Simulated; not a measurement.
# TiPd (Pm-3m): following an unstable mode, part 3 of 3

Aim: this structure of TiPd (Pm-3m) is to be tested for unstable modes, and one is followed downhill.

DFT PBEsol, scalar-relativistic, plane waves, PAW; PAW set soft_1.

So far. Step 5 (Energy along the mode, all amplitudes (two of the runs …): The lowest of the steps tried is at 0.14 Å, 10.3 meV/atom below the parent; the bottom of the well need not coincide with a step. Step 7 (The new phase in its own primitive cell): The largest force component left is 0.28 meV/Å and the pressure is -0.003 GPa, within the tolerances set. The cell now holds 15.36 Å³/atom. The relaxed cell has a = 4.408, c = 21.914 Å (conventional setting).

## 8. Modes of the new phase, k-mesh 9×9×9

A relaxed structure may still be a saddle point, so its zone-centre modes are computed. No field response is asked, since the mesh shows no gap.

Contents of input.yaml:

```yaml
crystal:
  lattice:
    - [2.2037593216, 1.2723410375, 7.3046331441]
    - [-2.2037593216, 1.2723410375, 7.3046331441]
    - [0.0, -2.5446820751, 7.3046331441]
  atoms:
    - { symbol: Ti, position: [0.2588365358, 0.2588365358, 0.2588365358] }
    - { symbol: Ti, position: [0.0, 0.0, 0.0] }
    - { symbol: Ti, position: [0.7411634642, 0.7411634642, 0.7411634642] }
    - { symbol: Ti, position: [0.5, 0.5, 0.5] }
    - { symbol: Pd, position: [0.6145223451, 0.6145223451, 0.6145223451] }
    - { symbol: Pd, position: [0.3854776549, 0.3854776549, 0.3854776549] }
    - { symbol: Pd, position: [0.1305878372, 0.1305878372, 0.1305878372] }
    - { symbol: Pd, position: [0.8694121628, 0.8694121628, 0.8694121628] }
kpoints:
  mp_grid: { grid: [9, 9, 9] }
hamiltonian:
  xc: pbesol
  pseudopotentials: { kind: paw, paw: { folder: soft_1 }, xc_functional: pbe }
scf:
  occupations: { method: methfessel_paxton, width: 0.2 }
output:
  eigenvalues: true
phonons:
  method: dfpt
```

Run with:

```console
$ dft run input.yaml --threads 4 --pin off --max-ram 10240MiB --backend cpu --events-out ev --progress --plain --runs-dir out
```

Numbers of over 12 decimals in the logs are rounded to 6 here.

The log of the run:

```text
[...]
Crystal: 8 atoms, lattice volume = 122.890 Å³
Basis set: ecut = 420 eV, 2437 PW (Γ), exchange–correlation on 108×108×108 points (8 copies of the dense FFT grid, shifted against one another)
Bands: 72, of which v1, the nominal top of the filled ones, is band 60 counted from 1 (59 counted from 0)
Symmetry: 12 space group operations
k-points: 205 of 729 (irreducible under 2 space group operations, time reversal used)
[...]
SCF iter   1: F=—  HF=-37588.405427 eV  |F-HF|=—  |Δ(HF+E_count)|=         —  Δρ=6.49e-1  dr2=9.42e2  ethr=3.10e-3  ⟨swp⟩=3.6  Hψ=41009  notcnv=0
[...]
SCF iter  14: F=-37526.379807 eV  HF=-37526.379807 eV  |F-HF|=1.46e-11  |Δ(HF+E_count)|=  7.28e-12  S|Δr|=    0.00e0  Δρ=2.23e-8  dr2=6.81e-13  ethr=1.00e-12  ⟨swp⟩=10.2  Hψ=70239  notcnv=0
SCF 1 converged in 14 iterations: F = -37526.379807 eV  dr2 = 6.81e-13
[...]
DFPT response loops at Γ: preconditioner auto → Kerker (q_TF=auto, 2.717 Å⁻¹) (partly filled bands, converged f_vac=0.000); β = 1.00, the filter's whole step (`scf.mixing.beta` (0.50) is not read by the response loops under this deck's `scf.mixing.preconditioner`; to damp them name `kerker` or `kerker_dos`, under which they read `scf.mixing.beta`, and type it under 1.00, their step now; both keys bind the ground state too); Broyden in place of MSR1
SCF converged after 14 iterations
[...]
Free energy (F): -37526.379807 eV
[...]
Internal energy: -37526.389386 eV  (E = F + TS)
E sigma→0 (E₀):  -37526.382201 eV
Entropy (-TS):   0.009579 eV (1.197 meV/atom)
Fermi energy:    17.614755 eV
[...]
--- Band table (eV; the first three rows and the last of 205) ---
  k-point 0: bands = [... 56 lower, 15.9095, 15.9611, 17.8748, 17.8748, 17.8801, 17.8801, 18.1127, 18.1127, ... 20 higher]
  k-point 1: bands = [... 56 lower, 16.1356, 16.3335, 17.7237, 17.7791, 17.8572, 17.8822, 17.9568, 18.1138, ... 20 higher]
  k-point 2: bands = [... 56 lower, 16.5695, 16.6813, 17.1821, 17.5950, 17.6877, 17.8499, 17.9350, 18.1397, ... 20 higher]
  k-point 204: bands = [... 56 lower, 16.7463, 16.8208, 17.1167, 17.2713, 17.7499, 17.7848, 18.0062, 18.0065, ... 20 higher]
--- Phonons (Γ-DFPT): 10 representative perturbations + reference, on 205 of 729 k-points (Σ response iterations 37) ---
  k mesh reduced under 2 symmetry operations, with k and −k counted as one. Each operation leaves every solved perturbation unchanged. A smaller set is not used because it would not reduce the number of displacements times k-points to solve
  ASR residual: 1.056e-4 → 0.000e0 eV/Å²; symmetrization residual: 2.728e-5 eV/Å²
  ASR residual per site (eV/Å²): 3.18e-5 3.99e-5 3.18e-5 6.98e-5 1.06e-4 1.06e-4 5.34e-5 5.34e-5
  Γ frequencies (cm⁻¹): -3.77 -3.77 0.00 0.00 0.00 64.52 64.52 82.13 98.04 111.91 113.04 113.04 160.65 175.05 184.73 184.73 196.50 196.50 209.12 211.67 211.67 234.59 234.59 268.01
  non-analytic LO–TO correction: not included (Born effective charges unavailable; polar crystals: no LO–TO splitting at Γ)
```

Run time: 25 min. Hardware: 4 threads of Arm Neoverse V1, shared host; peak memory 5.5 GiB; 1.6 h of CPU time.

Numbers from this step:

```
sum-rule residual before enforcement                    : 1.06e-4 eV/Å²
point group                                             : -3m
highest optical mode at the zone centre (no LO-TO term) : 268.0 cm⁻¹
lowest optical zone-centre mode                         : -3.77 cm⁻¹
```

Patterns of degenerate modes are one choice out of their space. The modes at Γ (shares of kinetic energy by element, %):

```
mode  frequency (cm⁻¹)  symmetry  Ti %  Pd %
   1              -3.8        Eg    20    80
   2              -3.8        Eg    20    80
   3               0.0  acoustic    31    69
   4               0.0  acoustic    31    69
   5               0.0  acoustic    31    69
   6              64.5        Eu    21    79
   7              64.5        Eu    21    79
   8              82.1       A2u    10    90
   9              98.0       A1g    20    80
  10             111.9       A1g    10    90
  11             113.0        Eg     0   100
  12             113.0        Eg     0   100
  13             160.7       A2u    74    26
  14             175.1       A1g    70    30
  15             184.7        Eu    75    25
  16             184.7        Eu    75    25
  17             196.5        Eu    81    19
  18             196.5        Eu    81    19
  19             209.1       A2u    97     3
  20             211.7        Eg    80    20
  21             211.7        Eg    80    20
  22             234.6        Eu    92     8
  23             234.6        Eu    92     8
  24             268.0       A2u    88    12
```

Displacements in mode 6 (64.5 cm⁻¹), the largest set to 1:
```
Ti1  0.00 -0.35  0.00
Ti2  0.00 -0.91  0.00
Ti3  0.00 -0.35  0.00
Ti4  0.00  0.96  0.00
Pd5  0.00 -0.85  0.00
Pd6  0.00 -0.85  0.00
Pd7  0.00  1.00  0.00
Pd8  0.00  1.00  0.00
```

Displacements in mode 23 (234.6 cm⁻¹), the largest set to 1:
```
Ti1  0.00  1.00  0.00
Ti2  0.00 -0.39  0.00
Ti3  0.00  1.00  0.00
Ti4  0.00 -0.90  0.00
Pd5  0.00 -0.23  0.00
Pd6  0.00 -0.23  0.00
Pd7  0.00  0.07  0.00
Pd8  0.00  0.07  0.00
```

Before it was imposed, the acoustic sum rule was missed by 1.1e-4 eV/Å². Small misses are needed for a sound result but don't prove that mesh and cutoff are converged. The lowest optical mode is slightly imaginary, 3.8i cm⁻¹, too near zero to call.

## 9. Summary of results

```json
{
 "unstable mode of the parent": "q = (0.25, 0.25, 0.25), 87i cm⁻¹",
 "depth at the lowest point sampled": "10.3 meV/atom",
 "largest atomic shift at that point": "0.14 Å",
 "space group reached (within 0.01 Å)": "R-3m",
 "energy gained over the parent (first relaxation, on the mesh of the frozen mode)": "14.0 meV/atom",
 "volume per atom, phase reached": "15.4 Å³",
 "lowest optical zone-centre mode, phase reached": "-3.8 cm⁻¹",
 "highest optical mode at the zone centre (no LO-TO term), phase reached": "268 cm⁻¹"
}
```

What this shows: Along this mode the structure falls into R-3m, 14.0 meV/atom below the parent. At the parent's cell the well is 10.28 meV/atom deep on the steps tried, with its lowest point at a shift of 0.14 Å. Relaxing atoms and cell changes the gain by +3.73 meV/atom against the lowest step (energies at zero smearing). The lowest mode at the zone centre of the new cell, 3.8i cm⁻¹, is too near zero to call. Of the 4 patterns followed to their end from this parent, this one ends 77.2 meV/atom above the lowest, Pmma. Each path keeps the symmetry of its pattern, so a lower phase may lie along a pattern not tried. With no gap, or one that is small against the smearing, the frequencies hang on the k mesh and the smearing, most of all near Kohn anomalies. An optical mode within 15 cm⁻¹ of zero is at the mercy of small errors in the force constants, and even its sign is uncertain. The PAW files were made for PBE and serve the other functionals too. A phonon run warned that its eigensolver left some bands unconverged in a pass.

[Logs are printed without paths, hosts, clocks, repeated set-up lines and the standing remarks that a program may print on its own settings, such as how far it seeks lower states.]

[Hosts, paths, dates, database ids (printed as entryN), source tags and the programs' standing remarks are cut or masked in the printed files.]
